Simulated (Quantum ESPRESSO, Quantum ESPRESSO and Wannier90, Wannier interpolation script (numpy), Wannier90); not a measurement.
## Strain and the Hall conductivities of TaN

How sensitive is the Hall response of TaN to the lattice?

Calculated with Quantum ESPRESSO and Wannier90; PBE, plane waves, spinors with spin–orbit coupling; Wannier interpolation.

**1. The structure**

It takes space group Fm-3m (No. 225, cubic). Conventional cell: a = 4.358 Å, b = 4.358 Å, c = 4.358 Å, α = 90.00°, β = 90.00°, γ = 90.00°. Ta has 6 N at 2.18 Å nearest. Nearest to N lie 6 Ta at 2.18 Å. Farther neighbours and most contacts between anions are not listed.

The cell is taken from the Crystallography Open Database. 

**2. The state with spin–orbit coupling, Quantum ESPRESSO**

A spin Hall current needs spin–orbit coupling here, so the states are spinors from the start. The run fixes the density and the energy scale for the windows of the Wannier step.

scf.in

```
&control
  calculation = 'scf', prefix = 'w', outdir = './tmp', pseudo_dir = './pseudo'
/
&system
  ibrav = 0, nat = 2, ntyp = 2
  ecutwfc = 71
  occupations = 'smearing', smearing = 'fd', degauss = 0.003675
  nbnd = 31
  noncolin = .true., lspinorb = .true.
/
&electrons
  conv_thr = 1e-09, mixing_beta = 0.4, mixing_mode = 'plain', electron_maxstep = 100
/
CELL_PARAMETERS angstrom
 0.00000000 2.17900000 2.17900000
 2.17900000 0.00000000 2.17900000
 2.17900000 2.17900000 0.00000000
ATOMIC_SPECIES
 Ta 1.0 Ta.upf
 N 1.0 N.upf
ATOMIC_POSITIONS crystal
 Ta 0.50000000 0.50000000 0.50000000
 N 0.00000000 0.00000000 0.00000000
K_POINTS automatic
 8 8 8 0 0 0
```

On the command line:

```console
> OMP_NUM_THREADS=1 mpirun -n 4 pw.x -nk 4 -in scf.in > scf.out
```

Output:

```text
[excerpt: banner, timings and solver notes left out]
Program PWSCF v.7.5 starts
     bravais-lattice index     =            0
     lattice parameter (alat)  =       5.8233  a.u.
     unit-cell volume          =     139.6363 (a.u.)^3
     number of atoms/cell      =            2
     number of atomic types    =            2
     number of electrons       =        18.00
     number of Kohn-Sham states=           31
[...]
Called by electrons:
     Called by c_bands:
     Called by *egterg:
     Called by h_psi:
                                        0.00s GPU  (     284 calls)
     General routines
     Parallel routines
=------------------------------------------------------------------------------=
   JOB DONE.
=------------------------------------------------------------------------------=
=------------------------------------------------------------------------------=
   JOB DONE.
=------------------------------------------------------------------------------=
[key lines of the parts left out:]
!    total energy              =    -151.33262196 Ry
the Fermi energy is    22.2555 ev
convergence has been achieved in  10 iterations
```

It took 11 s on 4 MPI ranks of Intel Xeon Platinum 8375C at 2.90GHz (Ice Lake), shared host; 42 s of CPU time.

Read from the output:

- Fermi energy: 22.26 eV

The run, held to time reversal, converged; its Fermi energy lies at 22.26 eV on this program's zero.

**3. States on the Wannier mesh**

This interface needs every point of a uniform mesh, without symmetry, and many empty states for the outer window.

nscf.in

```
&control
  calculation = 'nscf', prefix = 'w', outdir = './tmp', pseudo_dir = './pseudo', verbosity = 'low'
/
&system
  ibrav = 0, nat = 2, ntyp = 2
  ecutwfc = 71
  occupations = 'smearing', smearing = 'fd', degauss = 0.003675
  nbnd = 40
  noncolin = .true., lspinorb = .true.
  nosym = .true., noinv = .true.
/
&electrons
  conv_thr = 1e-09, mixing_beta = 0.4, mixing_mode = 'plain', electron_maxstep = 100, diago_full_acc = .true.
/
CELL_PARAMETERS angstrom
 0.00000000 2.17900000 2.17900000
 2.17900000 0.00000000 2.17900000
 2.17900000 2.17900000 0.00000000
ATOMIC_SPECIES
 Ta 1.0 Ta.upf
 N 1.0 N.upf
ATOMIC_POSITIONS crystal
 Ta 0.50000000 0.50000000 0.50000000
 N 0.00000000 0.00000000 0.00000000
K_POINTS crystal
125
 0.0000000000 0.0000000000 0.0000000000 0.00800000
 0.0000000000 0.0000000000 0.2000000000 0.00800000
 0.0000000000 0.0000000000 0.4000000000 0.00800000
 ... (the rest of the uniform mesh)
```

On the command line:

```console
> OMP_NUM_THREADS=1 mpirun -n 4 pw.x -nk 4 -in nscf.in > nscf.out
```

Output:

```text
[excerpt: banner, timings and solver notes left out]
[banner, memory and clock lines left out]
     bravais-lattice index     =            0
     lattice parameter (alat)  =       5.8233  a.u.
     unit-cell volume          =     139.6363 (a.u.)^3
     number of atoms/cell      =            2
     number of atomic types    =            2
     number of electrons       =        18.00
     number of Kohn-Sham states=           40
     kinetic-energy cutoff     =      71.0000  Ry
     charge density cutoff     =     284.0000  Ry
[...]
Dense  grid:    11191 G-vectors     FFT dimensions: (  32,  32,  32)
     The potential is recalculated from file :
     ./tmp/w.save/charge-density
     Starting wfcs are   28 randomized atomic wfcs +   12 random wfcs
     Band Structure Calculation
     End of band structure calculation
     Number of k-points >= 100: set verbosity='high' to print the bands.
     the Fermi energy is    22.3949 ev
     (compare with:    22.2555 eV, computed in scf)
     XML data file, pseudopotentials, collected wavefunctions
                                        0.00s GPU  (    1395 calls)
                                        0.00s GPU  (    1395 calls)
```

It took 35 s on 4 MPI ranks.

**4. Overlaps, projections and spin matrices**

Overlaps between neighbouring points give spreads and the position operator; the spin matrices serve the spin current.

pw2wan.in

```
&inputpp
  outdir = './tmp', prefix = 'w', seedname = 'w'
  write_mmn = .true., write_amn = .true., write_spn = .true., spn_formatted = .true.
/
```

On the command line:

```console
> OMP_NUM_THREADS=1 mpirun -n 4 pw2wannier90.x -in pw2wan.in > pw2wannier90.out
```

Output:

```text
[excerpt: banner, timings and solver notes left out]
[banner, memory and clock lines left out]
     Reading nscf_save data
     ./tmp/w.save/
     IMPORTANT: XC functional enforced from input :
     Exchange-correlation= PBE
                           (   1   4   3   4   0   0   0)
     Any further DFT definition will be discarded
     Please, verify this is what you really want
     Reading collected, re-writing distributed wavefunctions
      Spin CASE ( non-collinear )
  Wannier mode is: standalone
  -----------------
  *** Reading nnkp
  -----------------
[...]
0.707107    0.707107    0.707107  2  1  1    1.000000
[... cut ...]
  *** Compute  A projections
  Number of local k points =      125
  AMN calculated
  ---------------
  *** Compute  M
  ---------------
  Number of local k points =      125
  MMN calculated
  ------------------
  *** Compute  Spin
  ------------------
  Number of local k points =      125
  SPIN calculated
  *** Orbital terms are not computed
  *** SHC terms are not computed
  ----------------
  *** Write bands
  ----------------
  *** Plot info is not printed
  *** Parity info is not printed
  ------------
  *** Stop pp
  ------------
     Internal routines:
     Internal routines:
```

It took 12 s on 4 MPI ranks; 49 s of CPU time.

**5. Wannier90**

The subspace is chosen for smoothness across the zone with the frozen states kept; with no localisation steps the functions are the projections of the trial orbitals on that subspace.

w.win

```
num_wann = 20
num_bands = 32
exclude_bands = 1-8
dis_win_max = 46.11
dis_froz_max = 25.26
dis_num_iter = 100
dis_conv_tol = 1e-7
dis_mix_ratio = 0.8
num_iter = 0
conv_tol = 1e-6
conv_window = 4
num_print_cycles = 50
guiding_centres = true
spinors = true
spn_formatted = true
write_u_matrices = true
begin projections
f=0.500000,0.500000,0.500000:s;d
f=0.000000,0.000000,0.000000:s;p
end projections
begin unit_cell_cart
ang
 0.00000000 2.17900000 2.17900000
 2.17900000 0.00000000 2.17900000
 2.17900000 2.17900000 0.00000000
end unit_cell_cart
begin atoms_frac
Ta 0.50000000 0.50000000 0.50000000
N 0.00000000 0.00000000 0.00000000
end atoms_frac
mp_grid = 5 5 5
begin kpoints
 0.0000000000 0.0000000000 0.0000000000
 0.0000000000 0.0000000000 0.2000000000
 0.0000000000 0.0000000000 0.4000000000
 ... (the rest of the uniform mesh)
end kpoints
```

On the command line:

```console
> OMP_NUM_THREADS=1 mpirun -n 4 wannier90.x w > wannier90.out
```

Output:

```text
[excerpt: banners, tables of k-points and intermediate centres left out]
                                    SYSTEM
                                    ------
                              Lattice Vectors (Ang)
                    a_1     0.000000   2.179000   2.179000
                    a_2     2.179000   0.000000   2.179000
                    a_3     2.179000   2.179000   0.000000
                   Unit Cell Volume:      20.69196  (Ang^3)
                        Reciprocal-Space Vectors (Ang^-1)
                    b_1    -1.441759   1.441759   1.441759
[...]
 All done: wannier90 exiting
```

Read from the output:

- gauge-invariant spread: 20.69 Å²
- diagonal spread: 7.37e-4 Å²
- off-diagonal spread: 3.863 Å²
- total spread: 24.55 Å²

Interpolated by postw90 (geninterp) along a path through the zone, the model misses the run's bands near the Fermi energy by 75 meV r.m.s. (424 meV at most).

**6. Berry-phase sums**

The spin Berry curvature peaks sharply where spin–orbit coupling splits states near the Fermi energy, so the sum is repeated on finer meshes, and a temperature smooths the occupation step.

A script takes Wannier90's subspace and gauge as they are, with no iterations of its own, and reads the exact spin matrices. Pairs of states closer than 0.02 eV are damped in the spin and orbital sums (the key broadening serves the optics alone). Meshes are rounded to multiples of the Wannier mesh, and the results are averaged over the point group, which imposes its zeros and equalities. 

berry.in

```
seed = w
model = wannier90
reduce_mesh = true
fermi_energy = 22.25553
temperature = 300
threads = 4
electrons = 10
meshes = 40 40 40  85 85 85  125 125 125
outer_window = 2.94 46.11
frozen_window = 2.94 25.26
broadening = 0.1
```

On the command line:

```console
> python berry.py berry.in
```

Output:

```text
Wannier interpolation of Berry-phase quantities

 bands 32, functions 20, k-points 125 (5 5 5), neighbours 8
 states in the outer window: 22 to 30; frozen: 12 to 20
 subspace: Omega_I = 20.6853 A^2 [...]; least singular value of the projections 2.14e-01; [...]; share on the trial orbitals 0.9790
 total spread 24.5492 A^2
   n      centre (A)                     spread (A^2)
   1    2.1790    2.1790    2.1790     2.4748
   2    2.1790    2.1790    2.1790     2.4748
   3    2.1790    2.1790    2.1790     1.0261
   4    2.1790    2.1790    2.1790     1.0261
   5    2.1790    2.1790    2.1790     1.5510
   6    2.1790    2.1790    2.1790     1.5510
[...]
sums are averaged over 96 operations of the point group (48 with time reversal)
 Fermi level of the model for 10 electrons at 300 K: 22.2441 eV (-11 meV from the typed one)
 model ready after 4 s

 anomalous Hall conductivity at the Fermi level (S/cm)
   mesh            T = 0: yz          zx          xy    |  T: yz          zx          xy       seconds   points summed
   40   40   40          0.0         0.0         0.0  |         0.0         0.0         0.0      17.6     64000
   85   85   85          0.0         0.0         0.0  |         0.0         0.0         0.0       6.7     20625
  125  125  125          0.0         0.0         0.0  |         0.0         0.0         0.0      19.8     56875
 mesh 40 40 40: spin Hall z:xy x:yz y:zx    -290.1    -290.1    -290.1; orbital     401.2     401.2     401.2; Nernst   0.000   0.000   0.000
 mesh 85 85 85: spin Hall z:xy x:yz y:zx    -304.3    -304.3    -304.3; orbital     403.4     403.4     403.4; Nernst   0.000   0.000   0.000
 mesh 125 125 125: spin Hall z:xy x:yz y:zx    -301.1    -301.1    -301.1; orbital     402.3     402.3     402.3; Nernst   0.000   0.000   0.000
 largest part removed by the averaging on the shifted mesh 40 40 40 (noise of model and mesh): ahc 0, shc 7, ohc 11

 at the Fermi level, T = 300 K: states below 10.000, density of states 0.729 /eV a cell
[...]
plasma energies xx yy zz (eV):   10.523   10.523   10.523
[...]
spin Hall conductivity ((hbar/e) S/cm); rows current, columns field
   x         0.0        0.0        0.0
             0.0        0.0     -301.1
             0.0      301.1        0.0
   y         0.0        0.0      301.1
             0.0        0.0        0.0
          -301.1        0.0        0.0
   z         0.0     -301.1        0.0
           301.1        0.0        0.0
             0.0        0.0        0.0
 orbital (atom-centred) Hall conductivity ((hbar/e) S/cm); rows current, columns field
   x         0.0        0.0        0.0
             0.0        0.0      402.3
             0.0     -402.3        0.0
   y         0.0        0.0     -402.3
             0.0        0.0        0.0
           402.3        0.0        0.0
   z         0.0      402.3        0.0
          -402.3        0.0        0.0
             0.0        0.0        0.0
[...]
done after 48 s
```

Elapsed: 49 s, on 4 threads; peak memory 0.24 GiB.

The model misses the run's bands near the Fermi energy by more than 50 meV r.m.s. or 400 meV, so its sums are not taken as properties.

Numbers from this step:

| Quantity | Value |
| --- | --- |
| least singular value of the projections | 0.2141 |
| miss along the path near the Fermi energy, r.m.s. | 0.0748 eV |
| miss along the path near the Fermi energy, largest | 0.4236 eV |

**7. Self-consistent run, Quantum ESPRESSO**

The cell is changed (axial strain -0.040, counted from the unstrained cell), and the chain is run anew.

The cell differs from the one that the last finished run ended in (a 3.082 → 3.053 Å, b 3.082 → 3.053 Å, c 3.082 → 3.145 Å, α 60.0 → 59.0°, β 60.0 → 59.0°, γ 60.0 → 62.0°).

scf.in, as its differences from that of step 2:

```diff
@@ -14,5 +14,5 @@
 CELL_PARAMETERS angstrom
- 0.00000000 2.17900000 2.17900000
- 2.17900000 0.00000000 2.17900000
- 2.17900000 2.17900000 0.00000000
+ 0.00000000 2.22393256 2.09184000
+ 2.22393256 0.00000000 2.09184000
+ 2.22393256 2.22393256 0.00000000
 ATOMIC_SPECIES
```

On the command line:

```console
> OMP_NUM_THREADS=1 mpirun -n 4 pw.x -nk 4 -in scf.in > scf.out
```

Output:

```text
[excerpt: banner, timings and solver notes left out]
[banner, memory and clock lines left out]
     bravais-lattice index     =            0
     lattice parameter (alat)  =       5.7696  a.u.
     unit-cell volume          =     139.6363 (a.u.)^3
     number of atoms/cell      =            2
     number of atomic types    =            2
     number of electrons       =        18.00
     number of Kohn-Sham states=           31
[...]
The total energy is F=E-TS. E is the sum of the following terms:
     one-electron contribution =      -5.05438512 Ry
     hartree contribution      =      14.85583480 Ry
     xc contribution           =     -36.03388223 Ry
     ewald contribution        =    -125.09174505 Ry
     convergence has been achieved in   9 iterations
     XML data file, charge density, pseudopotentials, collected wavefunctions
                                        0.00s GPU  (     523 calls)
                                        0.00s GPU  (     523 calls)
[key lines of the parts left out:]
!    total energy              =    -151.32486647 Ry
the Fermi energy is    22.2202 ev
```

Wall time 22 s (4 MPI ranks); 85 s of CPU time.

This step gave:

| Property | Result |
| --- | --- |
| Fermi energy | 22.22 eV |

The run, held to time reversal, converged; its Fermi energy lies at 22.22 eV on this program's zero.

[end of part 1 of 2]

[Logs and program files are shortened in this print: banners, set-up blocks, solver, clock and traceback lines can be left out without a mark of their own.]

[Logs are printed without paths, hosts, clocks, repeated set-up lines and the standing remarks that a program may print on its own settings, such as how far it seeks lower states.]

[Hosts, paths, dates, database ids (printed as entryN), source tags and the programs' standing remarks are cut or masked in the printed files.]

[Where a cell is said to come from a database of computed structures, the database is the Materials Project.]

[Lattice constants of own cells that a recipe calls measured were typed without a cited source.]
